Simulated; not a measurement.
## Band gap of Cs2AgBiBr6 (Fm-3m) from density functionals to GW

Wanted: a ladder of band gaps for Cs2AgBiBr6 (Fm-3m), from density functionals to G0W0.

Method: density functionals, hybrids and G0W0, plane waves, PAW.

**What was measured.**

- Gap 2.1 eV: absorption onset from diffuse reflectance (indirect gap), x = 0; diffuse reflectance UV-vis, Kubelka-Munk; powder (ball-milled powder without iron) (“Conduction band tuning by controlled alloying of Fe into Cs2AgBiBr6 double perovskite powders”, 2023, arxiv:2307.12747).

- Gap 2.05 eV: optical gap from UV-vis absorption; UV-vis absorption; powder (“The Dawn of Lead‐Free Perovskite Solar Cell: Highly Stable Double Perovskite Cs2AgBiBr6 Film”, 2017, pmc:5867041).

- Gap 2.3 eV: optical gap from Tauc plot, spherical microflowers; UV-Vis absorption, Tauc plot; powder (spherical microflowers collected from the supernatant, minor side phases) (“Highly-stable, eco-friendly and selective Cs2AgBiBr6 perovskite-based ozone sensor”, 2024, arxiv:2411.18228).

- Gap 2.18 eV: indirect optical gap from Tauc plot, pristine; UV-vis absorption, Tauc plot; film (pristine spin-coated film, about 140 nm) (“Hydrogenated Cs2AgBiBr6 for significantly improved efficiency of lead-free inorganic double perovskite solar cell”, 2022, pmc:9192601).

- Gap 2.12 eV: indirect gap from Tauc plot of optical absorption, Ag:Bi = 1.15:1 in precursor; UV-visible absorption, Tauc plot; 300 K; bulk crystal (hydrothermal single crystal grown in Ag excess, about 500 um thick) (“Highly ordered lead-free double perovskite halides by design”, 2020, arxiv:2006.15818).

This is a selection; 4 further reports are not listed.

Most raw output is cut from this account.

In doubt: one-shot GW on d or f shells is unsure (steps 10, 11, 12), so the values of those runs are not to be relied on; masses and optical values from hybrid runs of this build are listed as unsure (step 11), which bears on the screening that GW takes from such a start.

### Step 1. Set-up

Symmetry: Fm-3m, No. 225, cubic system. Conventional cell: a = 11.488 Å, b = 11.488 Å, c = 11.488 Å, α = 90.00°, β = 90.00°, γ = 90.00°. Nearest to Cs lie 12 Br at 4.06 Å. Nearest to Ag lie 6 Br at 2.86 Å. Nearest to Bi lie 6 Br at 2.88 Å. Nearest to Br lie 1 Ag at 2.86 Å and 1 Bi at 2.88 Å and 4 Cs at 4.06 Å. Farther neighbours and most contacts between anions are not listed.

The cell and positions are those that the Materials Project relaxed with its own functionals (PBE, PBE+U or r2SCAN), kept fixed. Spin-orbit coupling is left out unless a step names it.

The logs state that the PAW files were generated under PBE.

### Step 2. LDA on the 4×4×4 mesh

This step: DFT, LDA, plane waves, PAW; PAW set soft_1.

The input, input.yaml:

```yaml
crystal:
  lattice:
    - [0.0, 5.744148, 5.744148]
    - [5.744148, 0.0, 5.744148]
    - [5.744148, 5.744148, 0.0]
  atoms:
    - { symbol: Cs, position: [0.75, 0.75, 0.75] }
    - { symbol: Cs, position: [0.25, 0.25, 0.25] }
    - { symbol: Ag, position: [0.5, 0.5, 0.5] }
    - { symbol: Bi, position: [0.0, 0.0, 0.0] }
    - { symbol: Br, position: [0.749194, 0.250806, 0.250806] }
    - { symbol: Br, position: [0.250806, 0.250806, 0.749194] }
    - { symbol: Br, position: [0.250806, 0.749194, 0.749194] }
    - { symbol: Br, position: [0.250806, 0.749194, 0.250806] }
    - { symbol: Br, position: [0.749194, 0.250806, 0.749194] }
    - { symbol: Br, position: [0.749194, 0.749194, 0.250806] }
kpoints:
  mp_grid: { grid: [4, 4, 4] }
  band_path:
    path:
      - [0.0, 0.0, 0.0]
      - [0.5, 0.0, 0.5]
      - [0.625, 0.25, 0.625]
      - [0.375, 0.375, 0.75]
      - [0.5, 0.5, 0.5]
      - [0.5, 0.25, 0.75]
      - [0.5, 0.4, 0.6]
    npoints: 1
hamiltonian:
  xc: lda
  pseudopotentials: { kind: paw, paw: { folder: soft_1 }, xc_functional: pbe }
scf:
  occupations: { method: fixed }
  n_extra_bands: 7
output:
  eigenvalues: true
  forces: true
  stress: true
  write_density: true
  write_potential: true
  elf: true
  volumetric_format: npy
```

Started as:

```console
dft run input.yaml --threads 3 --pin off --max-ram 92160MiB --backend cuda --events-out ev --progress --plain --runs-dir out --devices 1 --max-vram 13GiB
```

Wall time 6.8 s (1 × NVIDIA H100 80GB HBM3 (shared by 6 runs) with 3 threads of AMD EPYC 7R13 (Zen 3), shared host); peak memory 1.1 GiB.

This step gave:

- pressure: -2.912 GPa
- gap: 1.179 eV
- valence top at: X
- conduction bottom at: L
- least direct gap: 2.144 eV

Over mesh and listed points the gap is 1.179 eV, from k = (0.500, 0.000, 0.500) to k = (0.500, 0.500, 0.500). The least direct gap found is 2.144 eV, at k = (0.500, 0.400, 0.600).

### Step 3. PBEsol on the 4×4×4 mesh

This step: DFT, PBEsol, plane waves, PAW; PAW set soft_1.

input.yaml, as its differences from that of step 2:

```diff
@@ -29,3 +29,3 @@
 hamiltonian:
-  xc: lda
+  xc: pbesol
   pseudopotentials: { kind: paw, paw: { folder: soft_1 }, xc_functional: pbe }
```

Wall time 8.7 s (1 × NVIDIA H100 80GB HBM3 (shared by 6 runs) with 3 threads); peak memory 1.2 GiB.

Numbers from this step:

* pressure: -1.623 GPa
* gap: 1.250 eV
* valence top at: X
* conduction bottom at: L
* least direct gap: 2.213 eV

Over mesh and listed points the gap is 1.250 eV, from k = (0.500, 0.000, 0.500) to k = (0.500, 0.500, 0.500). The least direct gap found is 2.213 eV, at k = (0.500, 0.400, 0.600). PBEsol against LDA: 1.250 − 1.179 = +0.071 eV, with the same mesh, files and cutoff, and both edges at the same k points.

### Step 4. PBE on the 4×4×4 mesh

Levels along a band path and on the mesh show where this functional puts the band edges.

This step: DFT, PBE, plane waves, PAW; PAW set soft_1.

input.yaml, the sections that differ from step 3:

```yaml
kpoints:
  mp_grid: { grid: [4, 4, 4] }
  band_path:
    path:
      - [[0.0, 0.0, 0.0], [0.5, 0.0, 0.5], [0.625, 0.25, 0.625]]
      - [[0.375, 0.375, 0.75], [0.0, 0.0, 0.0], [0.5, 0.5, 0.5], [0.5, 0.25, 0.75], [0.5, 0.0, 0.5]]
    npoints: 10
hamiltonian:
  xc: pbe
  pseudopotentials: { kind: paw, paw: { folder: soft_1 } }
scf:
  occupations: { method: fermi_dirac, width: 0.02 }
  n_extra_bands: 7
# crystal, output: as in step 3
```

Run time: 9.4 s. Hardware: 1 × NVIDIA H100 80GB HBM3 (shared by 6 runs) with 3 threads; peak memory 1.2 GiB.

This step gave:

- pressure: -0.01395 GPa
- gap: 1.342 eV
- valence top at: X
- conduction bottom at: L
- least direct gap: 2.294 eV

Over mesh and path the gap is 1.342 eV, from k = (0.500, 0.000, 0.500) to k = (0.500, 0.500, 0.500). The least direct gap found is 2.294 eV, at k = (0.500, 0.400, 0.600). PBE against PBEsol: 1.342 − 1.250 = +0.092 eV, with the same mesh, files and cutoff, and both edges at the same k points.

### Step 5. PBE+SOC on the 4×4×4 mesh

This run has two-component orbitals with spin-orbit coupling.

This step: DFT, PBE with spin-orbit coupling, plane waves, PAW; PAW set soft_1.

input.yaml, the sections that differ from step 4:

```yaml
kpoints:
  mp_grid: { grid: [4, 4, 4] }
  band_path:
    path:
      - [0.0, 0.0, 0.0]
      - [0.5, 0.0, 0.5]
      - [0.625, 0.25, 0.625]
      - [0.375, 0.375, 0.75]
      - [0.5, 0.5, 0.5]
      - [0.5, 0.25, 0.75]
      - [0.5, 0.4, 0.6]
    npoints: 1
hamiltonian:
  xc: pbe
  pseudopotentials: { kind: paw_fr, paw: { folder: soft_1 } }
scf:
  occupations: { method: fixed }
  n_extra_bands: 14
magnetization:
  noncollinear: true
  spin_orbit: true
# crystal, output: as in step 4
```

Run time: 14 s. Hardware: 1 × NVIDIA H100 80GB HBM3 (shared by 6 runs) with 3 threads; peak memory 1.6 GiB.

Numbers from this step:

- pressure: 0.07053 GPa
- gap: 1.108 eV
- valence top at: X
- conduction bottom at: L
- least direct gap: 1.743 eV

Over mesh and listed points the gap is 1.108 eV, from k = (0.500, 0.000, 0.500) to k = (0.500, 0.500, 0.500). The least direct gap found is 1.743 eV, at k = (0.500, 0.000, 0.500). PBE+SOC against PBE: 1.108 − 1.342 = −0.234 eV, with the same mesh, set of files (read in its fully relativistic form for the spin-orbit run) and cutoff, and both edges at the same k points. The spin-orbit run sees mesh and listed points alone, so its gap is an upper bound: the coupling can move an edge off these points, and the change over the zone, its sign included where it is small, is not known.

### Step 6. r2SCAN on the 4×4×4 mesh

r2SCAN is a meta-GGA: it depends on the kinetic-energy density as well as on the density and its gradient.

This step: DFT, r2SCAN, plane waves, PAW; PAW set soft_1.

input.yaml, as its differences from that of step 5:

```diff
@@ -29,10 +29,7 @@
 hamiltonian:
-  xc: pbe
-  pseudopotentials: { kind: paw_fr, paw: { folder: soft_1 } }
+  xc: r2scan
+  pseudopotentials: { kind: paw, paw: { folder: soft_1 } }
 scf:
   occupations: { method: fixed }
-  n_extra_bands: 14
-magnetization:
-  noncollinear: true
-  spin_orbit: true
+  n_extra_bands: 7
 output:
@@ -41,5 +38 @@
   stress: true
-  write_density: true
-  write_potential: true
-  elf: true
-  volumetric_format: npy
```

It took 10 s on 1 × NVIDIA H100 80GB HBM3 (shared by 6 runs) with 3 threads; peak memory 1.6 GiB; 13 s of CPU time.

This step gave:

* pressure: -0.8490 GPa
* gap: 1.741 eV
* valence top at: X
* conduction bottom at: L
* least direct gap: 2.695 eV

Over mesh and listed points the gap is 1.741 eV, from k = (0.500, 0.000, 0.500) to k = (0.500, 0.500, 0.500). The least direct gap found is 2.695 eV, at k = (0.500, 0.400, 0.600). r2SCAN against PBE: 1.741 − 1.342 = +0.399 eV. The runs also differ in plane-wave cutoff (420 eV and 500 eV), so how much of this comes from the functional alone is not known.

### Step 7. HSE06 on the 2×2×2 mesh

HSE06 mixes in a quarter of exact exchange at short range.

This step: DFT, HSE06, plane waves, PAW; PAW set soft_1.

input.yaml, as its differences from that of step 6:

```diff
@@ -17,3 +17,3 @@
 kpoints:
-  mp_grid: { grid: [4, 4, 4] }
+  mp_grid: { grid: [2, 2, 2] }
   band_path:
@@ -29,3 +29,3 @@
 hamiltonian:
-  xc: r2scan
+  xc: hse06
   pseudopotentials: { kind: paw, paw: { folder: soft_1 } }
@@ -36,3 +36 @@
   eigenvalues: true
-  forces: true
-  stress: true
```

Run time: 20 s. Hardware: 1 × NVIDIA H100 80GB HBM3 (shared by 6 runs) with 3 threads; peak memory 1.3 GiB; 37 s of CPU time.

This step gave:

```
gap                     : 2.225 eV
valence top at          : X
conduction bottom at    : L
least direct gap        : 3.211 eV
exact-exchange fraction : 0.25
```

Over mesh and listed points the gap is 2.225 eV, from k = (0.500, 0.000, 0.500) to k = (0.500, 0.500, 0.500). The least direct gap found is 3.211 eV, at k = (0.500, 0.400, 0.600). HSE06 against PBE: 2.225 − 1.342 = +0.883 eV. The runs also differ in mesh (4×4×4 and 2×2×2), so how much of this comes from the functional alone is not known.

### Step 8. PBE0 on the 2×2×2 mesh

PBE0 mixes in a quarter of exact exchange at all distances.

This step: DFT, PBE0, plane waves, PAW; PAW set soft_1.

input.yaml, as its differences from that of step 7:

```diff
@@ -29,3 +29,3 @@
 hamiltonian:
-  xc: hse06
+  xc: pbe0
   pseudopotentials: { kind: paw, paw: { folder: soft_1 } }
```

Elapsed: 26 s, on 1 × NVIDIA H100 80GB HBM3 (shared by 6 runs) with 3 threads; peak memory 1.3 GiB; 38 s of CPU time.

Numbers from this step:

| Quantity | Value |
| --- | --- |
| gap | 2.892 eV |
| valence top at | X |
| conduction bottom at | L |
| least direct gap | 3.883 eV |
| exact-exchange fraction | 0.25 |

Over mesh and listed points the gap is 2.892 eV, from k = (0.500, 0.000, 0.500) to k = (0.500, 0.500, 0.500). The least direct gap found is 3.883 eV, at k = (0.500, 0.400, 0.600). PBE0 against HSE06: 2.892 − 2.225 = +0.667 eV, with the same mesh, files and cutoff, and both edges at the same k points.

### Step 9. DDH-PBE0 on the 2×2×2 mesh

The input asks for a share of exact exchange of one over the crystal's ε∞, which the program works out first.

This step: DFT, dielectric-dependent PBE0 (fraction 1/eps_inf of PBE), plane waves, PAW; PAW set soft_1.

input.yaml, as its differences from that of step 8:

```diff
@@ -16,2 +16,3 @@
     - { symbol: Br, position: [0.749194, 0.749194, 0.250806] }
+  host: atoms
 kpoints:
@@ -29,3 +30,6 @@
 hamiltonian:
-  xc: pbe0
+  xc:
+    exchange: pbe
+    correlation: pbe
+    exx: { coeff: inverse_dielectric }
   pseudopotentials: { kind: paw, paw: { folder: soft_1 } }
```

Elapsed: 47 s, on 1 × NVIDIA H100 80GB HBM3 (shared by 6 runs) with 3 threads; peak memory 2.2 GiB; 65 s of CPU time.

Numbers from this step:

```
gap                     : 2.607 eV
valence top at          : X
conduction bottom at    : L
least direct gap        : 3.594 eV
exact-exchange fraction : 0.2062
```

Over mesh and listed points the gap is 2.607 eV, from k = (0.500, 0.000, 0.500) to k = (0.500, 0.500, 0.500). The least direct gap found is 3.594 eV, at k = (0.500, 0.400, 0.600). DDH-PBE0 against PBE0: 2.607 − 2.892 = −0.285 eV, with the same mesh, files and cutoff, and both edges at the same k points.

### Step 10. G0W0@PBE, 2×2×2 mesh, 993 empty bands, screening to 110 eV, PAW set soft_1 files

G0W0 replaces the xc potential by a self-energy built once from the orbitals of the start. Levels are corrected in the window of bands that the input names, at points of the mesh.

This step: G0W0 on PBE, plane waves, PAW; PAW set soft_1.

input.yaml, as its differences from that of step 9:

```diff
@@ -16,20 +16,6 @@
     - { symbol: Br, position: [0.749194, 0.749194, 0.250806] }
-  host: atoms
 kpoints:
   mp_grid: { grid: [2, 2, 2] }
-  band_path:
-    path:
-      - [0.0, 0.0, 0.0]
-      - [0.5, 0.0, 0.5]
-      - [0.625, 0.25, 0.625]
-      - [0.375, 0.375, 0.75]
-      - [0.5, 0.5, 0.5]
-      - [0.5, 0.25, 0.75]
-      - [0.5, 0.4, 0.6]
-    npoints: 1
 hamiltonian:
-  xc:
-    exchange: pbe
-    correlation: pbe
-    exx: { coeff: inverse_dielectric }
+  xc: pbe
   pseudopotentials: { kind: paw, paw: { folder: soft_1 } }
@@ -37,4 +23,7 @@
   occupations: { method: fixed }
-  n_extra_bands: 7
-output:
-  eigenvalues: true
+gw:
+  n_empty_bands: 993
+  ecut_chi: 110.0
+  qp_bands: [v3, c3]
+  qp_kpoints: band_edges
+  screening: { model: contour_deformation }
```

Elapsed: 20 s, on 1 × NVIDIA H100 80GB HBM3 (shared by 6 runs) with 3 threads; peak memory 2.1 GiB.

This step gave:

```
bands summed                                    : 1040
RPA ε∞ on this mesh (eigenvalues)               : 5.520, 5.520, 5.520
plane waves in the screening matrix             : 965
G0W0 gap over the corrected points              : 2.309 eV
k of the valence top                            : 0, -0.5, -0.5
k of the conduction bottom                      : 0, 0, -0.5
starting gap on the mesh                        : 1.313 eV
Z at the valence top                            : 0.7464
Z at the conduction bottom                      : 0.7754
least direct G0W0 gap over the corrected points : 3.627 eV
```

Over all 3 irreducible mesh points the G0W0 gap is 2.309 eV, from k = (0.000, -0.500, -0.500) to k = (0.000, 0.000, -0.500). The PBE gap of this run on the mesh is 1.313 eV. The two states that bound the G0W0 gap lie that far apart at the start, so the correction of the gap is 2.309 − 1.313 = +0.996 eV.

### Step 11. G0W0@HSE06, 2×2×2 mesh, 993 empty bands, screening to 110 eV, PAW set soft_1 files

This step: G0W0 on HSE06, plane waves, PAW; PAW set soft_1.

input.yaml, as its differences from that of step 10:

```diff
@@ -19,3 +19,3 @@
 hamiltonian:
-  xc: pbe
+  xc: hse06
   pseudopotentials: { kind: paw, paw: { folder: soft_1 } }
```

It took 78 s on 1 × NVIDIA H100 80GB HBM3 (shared by 6 runs) with 3 threads; peak memory 2.3 GiB.

Numbers from this step:

- bands summed: 1040
- RPA ε∞ on this mesh (eigenvalues): 3.991, 3.991, 3.991
- plane waves in the screening matrix: 965
- G0W0 gap over the corrected points: 2.860 eV
- k of the valence top: 0, -0.5, -0.5
- k of the conduction bottom: 0, 0, -0.5
- starting gap on the mesh: 2.225 eV
- Z at the valence top: 0.7875
- Z at the conduction bottom: 0.8097
- least direct G0W0 gap over the corrected points: 4.218 eV

Over all 3 irreducible mesh points the G0W0 gap is 2.860 eV, from k = (0.000, -0.500, -0.500) to k = (0.000, 0.000, -0.500). The HSE06 gap of this run on the mesh is 2.225 eV. The two states that bound the G0W0 gap lie that far apart at the start, so the correction of the gap is 2.860 − 2.225 = +0.635 eV. G0W0@HSE06 against G0W0@PBE with 1040 bands: 2.860 − 2.309 = +0.551 eV, with the same mesh, files and cutoffs, and both edges at the same k points.

### Step 12. G0W0@LDA, 2×2×2 mesh, 993 empty bands, screening to 110 eV, PAW set soft_1 files

This step: G0W0 on LDA, plane waves, PAW; PAW set soft_1.

input.yaml, as its differences from that of step 11:

```diff
@@ -19,4 +19,4 @@
 hamiltonian:
-  xc: hse06
-  pseudopotentials: { kind: paw, paw: { folder: soft_1 } }
+  xc: lda
+  pseudopotentials: { kind: paw, paw: { folder: soft_1 }, xc_functional: pbe }
 scf:
```

Wall time 19 s (1 × NVIDIA H100 80GB HBM3 (shared by 6 runs) with 3 threads); peak memory 2.2 GiB.

This step gave:

- bands summed: 1040
- RPA ε∞ on this mesh (eigenvalues): 6.160, 6.160, 6.160
- plane waves in the screening matrix: 965
- G0W0 gap over the corrected points: 2.228 eV
- k of the valence top: 0, -0.5, -0.5
- k of the conduction bottom: 0, 0, -0.5
- starting gap on the mesh: 1.143 eV
- Z at the valence top: 0.7410
- Z at the conduction bottom: 0.7703
- least direct G0W0 gap over the corrected points: 3.533 eV

Over all 3 irreducible mesh points the G0W0 gap is 2.228 eV, from k = (0.000, -0.500, -0.500) to k = (0.000, 0.000, -0.500). The LDA gap of this run on the mesh is 1.143 eV. The two states that bound the G0W0 gap lie that far apart at the start, so the correction of the gap is 2.228 − 1.143 = +1.085 eV. G0W0@LDA against G0W0@HSE06 with 1040 bands: 2.228 − 2.860 = −0.632 eV, with the same mesh, files and cutoffs, and both edges at the same k points.

(Part 1 of 2 ends here.)

[Paths, hosts, dates, memory and timing lines, banners, echoed tables and standing remarks are left out of the program output.]

[Logs are printed without paths, hosts, clocks, repeated set-up lines and the standing remarks that a program may print on its own settings, such as how far it seeks lower states.]

[Runs of the session that timed out or met a known fault of the program may be left out.]

[Cells called generated may have been cut or substituted from an entry of the Crystallography Open Database or the Materials Project.]

[Hosts, paths, dates, database ids (printed as entryN), source tags and the programs' standing remarks are cut or masked in the printed files.]

[Where an RPA ε∞ is given, it is that of the G0W0 mesh and is not shown converged in it. Names of k-points follow the symmetry that the program found, which can be lower than the space group named. Band edges on a path are those of the sampled points; other points can move an edge, and change direct to indirect where valleys lie close.]

[Hybrid gaps are those of their k-mesh and are not shown converged in it.]
